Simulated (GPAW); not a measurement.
Two runs on CdTe (P6_3mc).

The structure is hexagonal, space group P6_3mc (No. 186). Conventional cell: a = 4.633 Å, b = 4.633 Å, c = 7.602 Å, α = 90.00°, β = 90.00°, γ = 120.00°. Nearest to Cd lie 4 Te at 2.84 to 2.85 Å. Nearest to Te lie 4 Cd at 2.84 to 2.85 Å. Farther neighbours and most contacts between anions are not listed.

```xyz
4
Lattice="4.6333 0.0000 0.0000 -2.3166 4.0125 0.0000 0.0000 0.0000 7.6024" Properties=species:S:1:pos:R:3 pbc="T T T"
Cd    0.0000    2.6750    0.0028
Cd    2.3166    1.3375    3.8040
Te    0.0000    2.6750    2.8481
Te    2.3166    1.3375    6.6494
```

The cell and positions are those that the Materials Project relaxed with its own functionals (PBE, PBE+U or r2SCAN), kept fixed. This is not the form that CdTe usually takes at ambient conditions. Spin-orbit coupling is left out unless a run names it.

The first (GPAW, G0W0 on LDA, PAW, 3×3×2 mesh, 320 bands, screening to 100 eV, Godby-Needs plasmon pole) moved the gap on the mesh from 0.43 eV to 1.32 eV.

Q: What gap does the second give (GPAW, G0W0 on LDA, PAW, 3×3×2 mesh, 320 bands, screening to 100 eV, full frequency, Hilbert transform)?

1.27 eV, that is −0.05 eV from the first. These two treatments agree here; that need not hold for other pole counts or grids.

These stock PAW sets were not made for GW; the filled d or f shell of Te lies in the frozen core, which bears on start and correction.

In the G0W0 run levels were corrected at 1 k point alone, so a gap called «on the mesh» is the least over those, and an edge elsewhere would be missed.

Measured cost of this study's runs, whether or not they are used above (GPAW, LDA, CdTe, 4 atoms, k-mesh 3×3×2, cutoff 450 eV), on shared hosts:

| run | bands | screening cutoff | frequencies | hardware | wall time |
| --- | --- | --- | --- | --- | --- |
| states at fixed density | 330 | – | – | 6 MPI ranks of Arm Neoverse V2 | 30 s |
| G0W0 | 320 | 100 eV | plasmon pole | 8 MPI ranks of Arm Neoverse V2 | 56 s |
| G0W0 | 320 | 100 eV | full frequency | 8 MPI ranks of Arm Neoverse V2 | 2.1 min |

Each time is that of one step. Some steps read the files of earlier runs, which need not all be listed here.

[Paths, hosts, dates, memory and timing lines, banners, echoed tables and standing remarks are left out of the program output.]

[Logs are printed without paths, hosts, clocks, repeated set-up lines and the standing remarks that a program may print on its own settings, such as how far it seeks lower states.]

[Runs of the session that timed out or met a known fault of the program may be left out.]

[Hosts, paths, dates, database ids (printed as entryN), source tags and the programs' standing remarks are cut or masked in the printed files.]
